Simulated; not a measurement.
# Cu2Se, mode at q = (0, -0.5, -0.5) of 64.0i cm⁻¹, pattern of space group no. 11: energy from the parent against largest atomic shift, fitted and tested on a withheld row

System: Cu2Se, mode at q = (0, -0.5, -0.5) of 64.0i cm⁻¹, pattern of space group no. 11, 4 Cu and 2 Se in the cell. Cell as run: a = 4.043, b = 4.043, c = 5.718 Å, angles 90.0, 90.0, 90.0°, 6 atoms. From the study “Cu2Se (Fm-3m): a soft mode frozen in”.

Method: DFT PBEsol, scalar-relativistic, plane waves, PAW; PAW set soft_1. Settings shared by all rows: cutoff 420 eV, Methfessel-Paxton occupations, smearing width 0.2 eV. Each path keeps the symmetry of its pattern, so a lower phase may lie along a pattern not tried.

The table, with one value held back:

| largest atomic shift (Å) | energy from the parent (meV/atom) |
| --- | --- |
| 0 | 0.00 |
| 0.04 | -0.75 |
| 0.08 | ? |
| 0.14 | -6.59 |
| 0.22 | -5.20 |
| 0.32 | 37.12 |

Fit the rows given and predict the energy from the parent at largest atomic shift = 0.08 Å.

**Law.** Measured from the parent, where it is zero, the energy is expanded in even powers of the amplitude, as for a mode whose two signs are alike. In symbols, E = c2 u² + c4 u⁴ + c6 u⁶, with energy from the parent in meV/atom.

**Fit.** Least squares on 4 rows gives c2 = -483.158, c4 = 7318.49 and c6 = 9178.61.

| largest atomic shift (Å) | computed | fit | computed − fit |
| --- | --- | --- | --- |
| 0.04 | -0.75 | -0.754 | 0.004 |
| 0.14 | -6.59 | -6.589 | -0.001 |
| 0.22 | -5.20 | -5.200 | 0.000 |
| 0.32 | 37.12 | 37.120 | 0.000 |

The quadratic term is negative, so the parent is unstable along this mode; the fit's minimum lies at u = 0.177 Å, 7.67 meV/atom down.

**Prediction.** At largest atomic shift = 0.08 Å the law predicts -2.790 meV/atom. The computed value is -2.78 meV/atom, 0.010 above the prediction. The row lies between fitted rows, so this is an interpolation.

Measured cost of this study's runs, whether or not they are used above (PBEsol, Cu2Se, cutoff 420 eV), all on 4 threads of Arm Neoverse V1, shared host:

| run | atoms | k-mesh | q-mesh | runs | wall time |
| --- | --- | --- | --- | --- | --- |
| SCF | 3 | 6×6×6 | – | 1 | 1.2 s |
| cell relaxation | 3 | 12×12×12 | – | 2 | 4.2 to 9.5 s each |
| DFPT phonons | 3 | 12×12×12 | – | 1 | 25 s |
| DFPT phonons | 3 | 12×12×12 | 4×4×4 | 3 | 14 to 15 min each |
| SCF | 3 | 12×12×12 | – | 2 | 1.9 to 2 s each |
| SCF | 6 | 10×10×6 | – | 19 | 9.4 to 25 s each |
| cell relaxation | 6 | 10×10×6 | – | 2 | 3.2 to 3.9 min each |
| cell relaxation | 6 | 8×8×8 | – | 1 | 58 s |
| DFPT phonons | 6 | 8×8×8 | – | 1 | 4.8 min |
| cell relaxation | 6 | 10×10×8 | – | 1 | 40 s |
| DFPT phonons | 6 | 10×10×8 | – | 1 | 11 min |

[Hosts, paths, dates, database ids (printed as entryN), source tags and the programs' standing remarks are cut or masked in the printed files.]
